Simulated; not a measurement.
# The antisite Sr_Cd in SrCd2P2 (P-3m1) at charge −1

Wanted: the geometry of Sr_Cd at charge −1 in SrCd2P2 (P-3m1), and the states that it brings. We take a cell of 40 host atoms with 1 Cd taken out and 1 Sr put in.

Program: an electronic-structure code. Level of theory: plane-wave PAW DFT, PBEsol and LDA; relaxation and single points of a defect supercell at fixed charge in a uniform background. Results are calculated unless marked as measured.

### Step 1. The starting structure

The cell holds 40 atoms: 9 Sr, 15 Cd and 16 P. Cell: a = 8.618 Å, b = 8.618 Å, c = 14.368 Å, α = 90.0°, β = 90.0°, γ = 120.0°. It derives from SrCd2P2 (space group P-3m1). Nearest the centre at fractional (0.333, 0.667, 0.682): Sr18 at 0.00 Å, P10 at 2.62 Å, P40 at 2.62 Å, P20 at 2.62 Å, P19 at 2.75 Å, Cd7 at 3.16 Å, Cd37 at 3.16 Å, Cd17 at 3.16 Å. The cell carries charge −1.

Structure file:

```xyz
40
Lattice="8.6185 0.0000 0.0000 -4.3092 7.4638 0.0000 0.0000 0.0000 14.3685" Properties=species:S:1:pos:R:3 pbc="T T T"
Sr    0.0000    0.0000    0.0000
Cd    0.0000    2.4879    4.5631
Cd    2.1546    1.2440    2.6212
P     2.1546    1.2440    5.3699
P     0.0000    2.4879    1.8143
Sr    0.0000    0.0000    7.1842
Cd    0.0000    2.4879   11.7473
Cd    2.1546    1.2440    9.8054
P     2.1546    1.2440   12.5542
P     0.0000    2.4879    8.9986
Sr   -2.1546    3.7319    0.0000
Cd   -2.1546    6.2199    4.5631
Cd    0.0000    4.9759    2.6212
P     0.0000    4.9759    5.3699
P    -2.1546    6.2199    1.8143
Sr   -2.1546    3.7319    7.1842
Cd   -2.1546    6.2199   11.7473
Sr    0.0000    4.9759    9.8054
P     0.0000    4.9759   12.5542
P    -2.1546    6.2199    8.9986
Sr    4.3092    0.0000    0.0000
Cd    4.3092    2.4879    4.5631
Cd    6.4639    1.2440    2.6212
P     6.4639    1.2440    5.3699
P     4.3092    2.4879    1.8143
Sr    4.3092    0.0000    7.1842
Cd    4.3092    2.4879   11.7473
Cd    6.4639    1.2440    9.8054
P     6.4639    1.2440   12.5542
P     4.3092    2.4879    8.9986
Sr    2.1546    3.7319    0.0000
Cd    2.1546    6.2199    4.5631
Cd    4.3092    4.9759    2.6212
P     4.3092    4.9759    5.3699
P     2.1546    6.2199    1.8143
Sr    2.1546    3.7319    7.1842
Cd    2.1546    6.2199   11.7473
Cd    4.3092    4.9759    9.8054
P     4.3092    4.9759   12.5542
P     2.1546    6.2199    8.9986
```

The host's dielectric constants go in as inputs: (12.07, 12.07, 10.95) for the electrons alone, (18.72, 18.72, 23.61) with the ions, computed on the host (DFPT, PBEsol).

The cell's shortest repeat is 8.6 Å.

Spin is on, and the cell's moment is fixed at 1 μB.

### Step 2. Relaxation, PBEsol

Random displacements of about 0.05 Å break the site symmetry at the start, so that the relaxation can reach a distorted minimum if there is one. Forces are taken at one point at (¼, ¼, ¼). The cell holds 1 electron more than the neutral one, with a uniform background that keeps it neutral on the whole. The electron count is odd, so at least one spin is unpaired; this run locks the moment at 1 μB.

qm1_M1.relax/input.yaml

```yaml
crystal:
  lattice:
    - [4.30924415, 0.0, 0.0]
    - [-2.15462207, 3.7319149, 0.0]
    - [0.0, 0.0, 7.18424643]
  atoms:
    - { symbol: Sr, position: [0.0, 0.0, 0.0] }
    - { symbol: Cd, position: [0.33333333, 0.66666667, 0.63515045] }
    - { symbol: Cd, position: [0.66666667, 0.33333333, 0.36484955] }
    - { symbol: P, position: [0.66666667, 0.33333333, 0.74745951] }
    - { symbol: P, position: [0.33333333, 0.66666667, 0.25254049] }
  supercell: [2, 2, 2]
  defects: [{ substitution: { at: 17, symbol: Sr } }]
total_charge: -1
basis:
  ecutwfc: 420
  xc_grid: 2
hamiltonian:
  xc: pbesol
kpoints:
  mp_grid: { grid: [1, 1, 1], shift: [0.25, 0.25, 0.25] }
magnetization:
  spin_polarized: true
  initial_magnetization: 1
  spin_locking: { lock_magnetization: hard }
scf:
  occupations: { method: fixed }
  max_iter: 60
output:
  forces: true
  charged_corrections:
    epsilon: [12.07, 12.07, 10.95]
    static_epsilon: [18.72, 18.72, 23.61]
relax:
  f_tol: 0.01
  max_steps: 80
  random_displacement: { amplitude: 0.05, seed: 9792 }
checkpoint:
  write: "../qm1_M1.relax.run"
  compress: false
  write_wavefunctions: true
  write_every: 100000
```

On the command line:

```bash
$ dft run input.yaml --threads 4 --pin off --max-ram 6594MiB --backend cpu --events-out ev --progress --plain --runs-dir out
```

Numbers of over 12 decimals in the logs are rounded to 6 here.

Output:

```text
[... repeated set-up lines and file paths are left out, and long positions are rounded to six places ...]
Engine: dft, x86_64-unknown-linux-gnu
Pseudopotentials: kind: paw
Pseudopotential: Sr, paw, valence charge 10, recommended cutoff 420 eV (normal), Sr.paw
Pseudopotential: Cd, paw, valence charge 20, recommended cutoff 420 eV (normal), Cd.paw
Pseudopotential: P, paw, valence charge 5, recommended cutoff 420 eV (normal), P.paw
Functional definition: PBEsol
  exchange = pbesol_x
  correlation = pbesol_c
Crystal: 40 atoms, lattice volume = 924.281 Å³
Basis set: ecut = 420 eV, 18007 PW (Γ), exchange–correlation on 120×120×200 points (8 copies of the dense FFT grid, shifted against one another)
Bands: 284, of which v1, the nominal top of the filled ones, is band 236 counted from 1 (235 counted from 0)
Symmetry: 1 space group operations
k-points: 1
Non-local potential: Sr, projectors of the file, l = 0: 3, l = 1: 2, l = 2: 2
Non-local potential: Cd, projectors of the file, l = 0: 3, l = 1: 2, l = 2: 2, l = 3: 1
Non-local potential: P, projectors of the file, l = 0: 2, l = 1: 2, l = 2: 2
PAW form: soft (Blöchl's): semilocal exchange-correlation on the pseudo side does not see the compensation charge
PAW frozen core: Sr, regenerated for the run's functional, and the local potential with it (the file was generated under x = pbe(κ = 0.804, μ = 0.219515), c = pbe(β = 0.066725))
PAW frozen core: Cd, regenerated for the run's functional, and the local potential with it (the file was generated under x = pbe(κ = 0.804, μ = 0.219515), c = pbe(β = 0.066725))
PAW frozen core: P, regenerated for the run's functional, and the local potential with it (the file was generated under x = pbe(κ = 0.804, μ = 0.219515), c = pbe(β = 0.066725))
PAW one-centre angular grid: Sr, 110 points (default); XC on 64 Gauss nodes
PAW one-centre angular grid: Cd, 590 points (default); XC on 64 Gauss nodes
PAW one-centre angular grid: P, 110 points (default); XC on 64 Gauss nodes
Initial density: superposition of atomic densities (chi_scale 0.1, normalization cell, long waves kept (reshape's long-wave potential 0.41 eV rms))
Starting moments: Σ|m| = 1 μB on 40 of 40 sites
Initial wavefunctions: pseudopotential atomic-orbital guess
Functional: x = pbesol(κ = 0.804, μ = 0.123457), c = pbesol(β = 0.046)
SCF iter   1: F=—  HF=-166084.564176 eV  |F-HF|=—  |Δ(HF+E_count)|=         —  Δρ=3.27e-2 (↑3.27e-2 ↓3.13e-2)  dr2=1.79e2  dr2_m=2.11e-2  M=1.000 μB ∫|m|=1.014 μB  β_m=0.30  ethr=3.10e-3  ⟨swp⟩=8.0  Hψ=2046  notcnv=0  defer=92
preconditioner: auto → Resta (q_TF=auto, 2.438 Å⁻¹)  ε∞=5.6  [insulator: Δε(μ)=0.154 eV  Ē_g=10.357 eV  n_scr=244 (ndim 8)  ℏωp=22.3 eV  f_vac=0.002  ε∞_Penn≈5.6]
spin=Collinear: Resta preconditioning applied to the charge; magnetization (m = ρ↑ − ρ↓) channel mixes plain (no charge-response kernel on spin).
SCF iter   2: F=—  HF=-166059.948413 eV  |F-HF|=—  |Δ(HF+E_count)|=    2.46e1  Δρ=1.66e-2 (↑1.66e-2 ↓1.58e-2)  dr2=5.38e1  dr2_m=1.17e-2  M=1.000 μB ∫|m|=1.015 μB  β_m=0.46  ethr=3.10e-3  ⟨swp⟩=5.0  Hψ=932  notcnv=0  defer=92
SCF iter   3: F=—  HF=-166048.253716 eV  |F-HF|=—  |Δ(HF+E_count)|=    1.17e1  Δρ=5.55e-3 (↑5.42e-3 ↓5.55e-3)  dr2=2.72e0  dr2_m=1.56e-3  M=1.000 μB ∫|m|=1.034 μB  β_m=0.57  ethr=3.10e-3  ⟨swp⟩=5.0  Hψ=966  notcnv=0  defer=90
SCF iter   4: F=—  HF=-166047.542576 eV  |F-HF|=—  |Δ(HF+E_count)|=   7.11e-1  Δρ=2.14e-3 (↑2.11e-3 ↓2.14e-3)  dr2=2.35e-1  dr2_m=7.91e-4  M=1.000 μB ∫|m|=1.063 μB  β_m=0.73  ethr=5.78e-4  ⟨swp⟩=5.0  Hψ=784  notcnv=0  defer=93
SCF iter   5: F=—  HF=-166047.505726 eV  |F-HF|=—  |Δ(HF+E_count)|=   3.69e-2  Δρ=6.77e-4 (↑6.77e-4 ↓6.71e-4)  dr2=3.42e-2  dr2_m=9.55e-5  M=1.000 μB ∫|m|=1.076 μB  β_m=0.75  ethr=4.98e-5  ⟨swp⟩=5.0  Hψ=816  notcnv=0  defer=93
SCF iter   6: F=—  HF=-166047.503788 eV  |F-HF|=—  |Δ(HF+E_count)|=   1.94e-3  Δρ=2.46e-4 (↑2.46e-4 ↓2.45e-4)  dr2=6.50e-3  dr2_m=1.04e-5  M=1.000 μB ∫|m|=1.080 μB  β_m=0.86  ethr=7.26e-6  ⟨swp⟩=6.0  Hψ=794  notcnv=0  defer=93
SCF iter   7: F=—  HF=-166047.504342 eV  |F-HF|=—  |Δ(HF+E_count)|=   5.54e-4  Δρ=1.26e-4 (↑1.26e-4 ↓1.13e-4)  dr2=1.94e-3  dr2_m=6.25e-6  M=1.000 μB ∫|m|=1.081 μB  β_m=0.83  ethr=1.38e-6  ⟨swp⟩=4.5  Hψ=766  notcnv=0  defer=93
SCF iter   8: F=—  HF=-166047.502604 eV  |F-HF|=—  |Δ(HF+E_count)|=   1.74e-3  Δρ=4.71e-5 (↑4.71e-5 ↓4.21e-5)  dr2=1.21e-4  dr2_m=8.04e-7  M=1.000 μB ∫|m|=1.081 μB  β_m=0.90  ethr=4.12e-7  ⟨swp⟩=2.5  Hψ=782  notcnv=0  defer=93
SCF iter   9: F=—  HF=-166047.502648 eV  |F-HF|=—  |Δ(HF+E_count)|=   4.41e-5  Δρ=1.63e-5 (↑1.63e-5 ↓1.51e-5)  dr2=1.54e-5  dr2_m=6.54e-8  M=1.000 μB ∫|m|=1.081 μB  β_m=0.92  ethr=2.56e-8  ⟨swp⟩=3.5  Hψ=961  notcnv=0  defer=93
SCF iter  10: F=-166047.502651 eV  HF=-166047.502652 eV  |F-HF|=5.83e-7  |Δ(HF+E_count)|=   3.20e-6  Δρ=6.49e-6 (↑6.49e-6 ↓6.37e-6)  dr2=1.90e-6  dr2_m=7.42e-9  M=1.000 μB ∫|m|=1.081 μB  ethr=5.31e-10  ⟨swp⟩=6.0  Hψ=1833  notcnv=0
SCF 1 converged in 10 iterations: F = -166047.502651 eV  dr2 = 1.90e-6
  greatest PAW one-centre occupation: 1.000 electrons in one spin orbital (limit 2), on the Cd atom at site 16 (counted from 0), in its partial waves of l = 0
relax step   1: F+E_penalty+E_count = -166047.50265106 eV  Δ(F+E_penalty+E_count) = +0.000e0 eV  max|allowed force component| = 1.946e0 eV/Å  Δτ_max = 0.0000 Å  (10 SCF iters, dr2 threshold 2.50e-6 eV, accepted)
[... the SCF cycles and remarks between the steps are left out from here to the last step ...]
relax step   2: F+E_penalty+E_count = -166048.33104722 eV  Δ(F+E_penalty+E_count) = -8.284e-1 eV  max|allowed force component| = 5.082e-1 eV/Å  Δτ_max = 0.1949 Å  (6 SCF iters, dr2 threshold 1.00e-4 eV, accepted)
relax step   3: F+E_penalty+E_count = -166048.34730316 eV  Δ(F+E_penalty+E_count) = -1.626e-2 eV  max|allowed force component| = 3.881e-1 eV/Å  Δτ_max = 0.2000 Å  (7 SCF iters, dr2 threshold 1.61e-5 eV, accepted)
relax step   4: F+E_penalty+E_count = -166048.46368603 eV  Δ(F+E_penalty+E_count) = -1.164e-1 eV  max|allowed force component| = 1.021e-1 eV/Å  Δτ_max = 0.0932 Å  (6 SCF iters, dr2 threshold 1.03e-5 eV, accepted)
relax step   5: F+E_penalty+E_count = -166048.47328219 eV  Δ(F+E_penalty+E_count) = -9.596e-3 eV  max|allowed force component| = 1.323e-1 eV/Å  Δτ_max = 0.0310 Å  (8 SCF iters, dr2 threshold 7.21e-7 eV, accepted)
relax step   6: F+E_penalty+E_count = -166048.48496205 eV  Δ(F+E_penalty+E_count) = -1.168e-2 eV  max|allowed force component| = 2.535e-1 eV/Å  Δτ_max = 0.1961 Å  (8 SCF iters, dr2 threshold 1.21e-6 eV, accepted)
[...]
SCF 16 converged in 5 iterations: F = -166048.590775 eV  dr2 = 8.74e-8
relax step  16: F+E_penalty+E_count = -166048.59077469 eV  Δ(F+E_penalty+E_count) = -8.151e-5 eV  max|allowed force component| = 6.126e-3 eV/Å  Δτ_max = 0.0054 Å  (5 SCF iters, accepted)
NSCF: frozen V_eff on 1 k-points
the band table was solved once a step of the walk had ended and its energy, with any forces and stress, was formed, with the checks that follow a solve (2451 applications of the Hamiltonian). They found nothing against the state; [...]
SCF converged after 5 iterations
Magnetization: 1.0000 μB (236.0000 up, 235.0000 down)
Absolute magnetization: 1.0877 μB (∫|ρ↑−ρ↓|, with the PAW one-centre terms)
Spin contamination: 0.0017 ħ² per cell (⟨S²⟩ above its minimum at these occupations)
Per-site moments (μB) at R_I (Å): [(0.012312, 1.254441), (0.00120758, 1.063961), (0.000833779, 1.061981), [... 37 left out ...]
Free energy (F): -166048.590775 eV
Harris-Foulkes:  -166048.590775 eV  (|F-HF|=5.33e-8)
Internal energy: -166048.590775 eV  (E = F + TS)
E sigma→0 (E₀):  -166048.590775 eV
Fermi energy:    10.965208 (↑ 10.965208, ↓ 9.353256) eV
--- Per-component energies (eV) ---
  E_band       = -7533.470519
  E_kinetic    = 10927.935850
  E_local      = -67641.492979  (includes V_loc(G=0)·N_el)
  E_nonlocal   = 2915.580878
  E_hartree    = 30304.457434
  E_xc         = -5180.764746
  E_vxc        = -5777.567160  (∫ρ·V_xc dr)
  E_paw        = -92860.360075  (= ΣΔE_a)
  E_vpaw       = -8566.846180  (= ΣTr[D̂ρ^β])
  E_aug_tail   = 0.000216  (compensation charges beyond the density's cutoff)
  E_ewald      = -44521.023412
  E_core_change = 7.076059  (= ΣΔE_core)
  E_smearing   = -0.000000  (= −TS)
  E_closure    = 0.000000  (closes the sum)
  E_deformation_potential = -15.995351  (in the stress; not in F)
  Σ components = -166048.590775   (vs F -166048.590775, Δ=0.00e0)
--- Forces (eV/Å), atoms counted from 1 ---
  atom   1  Sr    -0.00029335     0.00049409     0.00032165
  atom   2  Cd    -0.00011388    -0.00032951    -0.00040239
  atom   3  Cd    -0.00040006     0.00020268     0.00002619
  atom   4  P     -0.00009297     0.00029463    -0.00009235
  atom   5  P      0.00054784    -0.00007453     0.00121104
  atom   6  Sr    -0.00217595     0.00117033    -0.00021502
  atom   7  Cd     0.00008402     0.00027967     0.00001931
  atom   8  Cd    -0.00048394     0.00071443    -0.00005901
  atom   9  P      0.00018161     0.00019176     0.00122876
  atom  10  P     -0.00048028     0.00193856     0.00107212
  atom  11  Sr    -0.00002190    -0.00000070     0.00065565
  atom  12  Cd     0.00039482    -0.00021133    -0.00048446
  atom  13  Cd     0.00027625    -0.00019651    -0.00015347
  atom  14  P      0.00046908    -0.00006839    -0.00015501
  atom  15  P      0.00011982     0.00029891    -0.00030067
  atom  16  Sr     0.00057076    -0.00036212    -0.00038125
  atom  17  Cd    -0.00031433    -0.00003954     0.00057004
  atom  18  Sr     0.00612717    -0.00182802    -0.00095154
  atom  19  P      0.00160983    -0.00063431    -0.00008481
  atom  20  P     -0.00000575     0.00041254    -0.00197596
  atom  21  Sr     0.00019999    -0.00009163     0.00041851
  atom  22  Cd     0.00023266    -0.00017066     0.00011318
  atom  23  Cd     0.00012077    -0.00006957    -0.00000438
  atom  24  P     -0.00013201    -0.00002508    -0.00093492
  atom  25  P     -0.00050759    -0.00010252    -0.00033968
  atom  26  Sr     0.00123828    -0.00028323    -0.00041279
  atom  27  Cd    -0.00046943     0.00011408     0.00043796
  atom  28  Cd     0.00076991    -0.00148977    -0.00140974
  atom  29  P     -0.00004877     0.00039229    -0.00073539
  atom  30  P      0.00101322    -0.00050967     0.00018049
  atom  31  Sr    -0.00029455     0.00043894     0.00012693
  atom  32  Cd     0.00033086     0.00005851    -0.00025738
  atom  33  Cd    -0.00033354     0.00008268     0.00010372
  atom  34  P     -0.00097842     0.00013448     0.00018856
  atom  35  P     -0.00028130    -0.00014748     0.00060150
  atom  36  Sr    -0.00064188     0.00055185     0.00072599
  atom  37  Cd    -0.00067202     0.00003286    -0.00089892
  atom  38  Cd    -0.00143441     0.00001927     0.00016540
  atom  39  P     -0.00017574    -0.00053589     0.00025995
  atom  40  P     -0.00390636    -0.00061457     0.00172750
  max |Σ_I F_I| component: 9.47e-5 eV/Å
--- Charged-cell corrections in eV (Makov–Payne, q = -1.000 e, ε = [18.720, 18.720, 23.610]) ---
  F (periodic)     = -166048.590775  (uncorrected; the corrections below are reported, never added to it)
  E_corr1          = +0.096087  (monopole, q²α_M/2ε̄L, of the cell on which ε is isotropic)
  F Makov-Payne    = -166048.494688  (F + E_corr1; no measured alignment; for a localised charge, not one spread in a band: unchecked)
  no potential alignment in this run, which stands beside a crystal: run the host's input off dft write-host-input, and read the two finished runs by dft place-levels (neither reads a slab, a wire or a sheet, whose cell leaves a vacuum)
--- Band table (eV) ---
  k-point 0 ↑: bands = ["-92.7338", "-92.7251", "-92.7176", "-92.7144", [... 276 left out ...] "14.4554", "14.5406", "14.6225", "14.7081"]
  k-point 0 ↓: bands = ["-92.7330", "-92.7248", "-92.7170", "-92.7140", [... 276 left out ...] "14.4818", "14.5724", "14.6457", "14.7298"]
--- Relaxed structure (16 steps of the walk, 16 accepted, 0 SCFs on fresh bases) ---
  F+E_penalty+E_count = -166048.59077469 eV   max|allowed force component| = 6.126e-3 eV/Å
  atoms:
    - { symbol: Sr, position: [-0.003795, -0.001701, 0.002713] }
    - { symbol: Cd, position: [0.170467, 0.339060, 0.318004] }
    - { symbol: Cd, position: [0.331525, 0.163171, 0.181523] }
    - { symbol: P, position: [0.336047, 0.170766, 0.370037] }
    - { symbol: P, position: [0.163090, 0.332388, 0.129440] }
    - { symbol: Sr, position: [-0.006728, 0.009894, 0.496114] }
    - { symbol: Cd, position: [0.167167, 0.329579, 0.820810] }
    - { symbol: Cd, position: [0.326407, 0.144862, 0.679065] }
    - { symbol: P, position: [0.334273, 0.162548, 0.872585] }
    - { symbol: P, position: [0.169777, 0.326699, 0.628065] }
    - { symbol: Sr, position: [-0.003899, 0.495634, 0.003335] }
    - { symbol: Cd, position: [0.166119, 0.837573, 0.323714] }
    - { symbol: Cd, position: [0.330878, 0.665748, 0.181452] }
    - { symbol: P, position: [0.337393, 0.669053, 0.371285] }
    - { symbol: P, position: [0.163585, 0.832844, 0.129966] }
    - { symbol: Sr, position: [-0.002409, 0.498737, 0.493672] }
    - { symbol: Cd, position: [0.144643, 0.829047, 0.831323] }
    - { symbol: Sr, position: [0.317531, 0.688046, 0.691592] }
    - { symbol: P, position: [0.331174, 0.660240, 0.886559] }
    - { symbol: P, position: [0.167646, 0.852339, 0.588172] }
    - { symbol: Sr, position: [0.497570, -0.002408, 0.000643] }
    - { symbol: Cd, position: [0.664877, 0.338247, 0.315842] }
    - { symbol: Cd, position: [0.830716, 0.162972, 0.179260] }
    - { symbol: P, position: [0.835375, 0.171151, 0.367022] }
    - { symbol: P, position: [0.662875, 0.331052, 0.127524] }
    - { symbol: Sr, position: [0.511736, 0.010375, 0.493532] }
    - { symbol: Cd, position: [0.668274, 0.337988, 0.818500] }
    - { symbol: Cd, position: [0.835564, 0.164030, 0.679339] }
    - { symbol: P, position: [0.832979, 0.163433, 0.873204] }
    - { symbol: P, position: [0.670262, 0.338590, 0.630558] }
    - { symbol: Sr, position: [0.494105, 0.494739, 0.005120] }
    - { symbol: Cd, position: [0.666326, 0.835038, 0.317271] }
    - { symbol: Cd, position: [0.832654, 0.664276, 0.179718] }
    - { symbol: P, position: [0.832771, 0.667649, 0.369608] }
    - { symbol: P, position: [0.662123, 0.831297, 0.128827] }
    - { symbol: Sr, position: [0.504582, 0.499666, 0.502586] }
    - { symbol: Cd, position: [0.668095, 0.827570, 0.822347] }
    - { symbol: Cd, position: [0.874428, 0.680784, 0.680074] }
    - { symbol: P, position: [0.822287, 0.658020, 0.886327] }
    - { symbol: P, position: [0.680855, 0.828728, 0.631538] }
```

It took 3.1 min on 4 threads of Intel Xeon Platinum 8488C (Sapphire Rapids), shared host; peak memory 3 GiB; 12 min of CPU time.

(Continued in part 2 of 3.)

[Logs are printed without paths, hosts, clocks, repeated set-up lines and the standing remarks that a program may print on its own settings, such as how far it seeks lower states.]

[Hosts, paths, dates, database ids (printed as entryN), source tags and the programs' standing remarks are cut or masked in the printed files.]

[A defect's name tells the site on which it was built; relaxed atoms can leave that site.]

[For some hosts the program warned that the k-mesh of the response run may be too coarse for force constants and the static dielectric constant; such warnings are not shown here.]
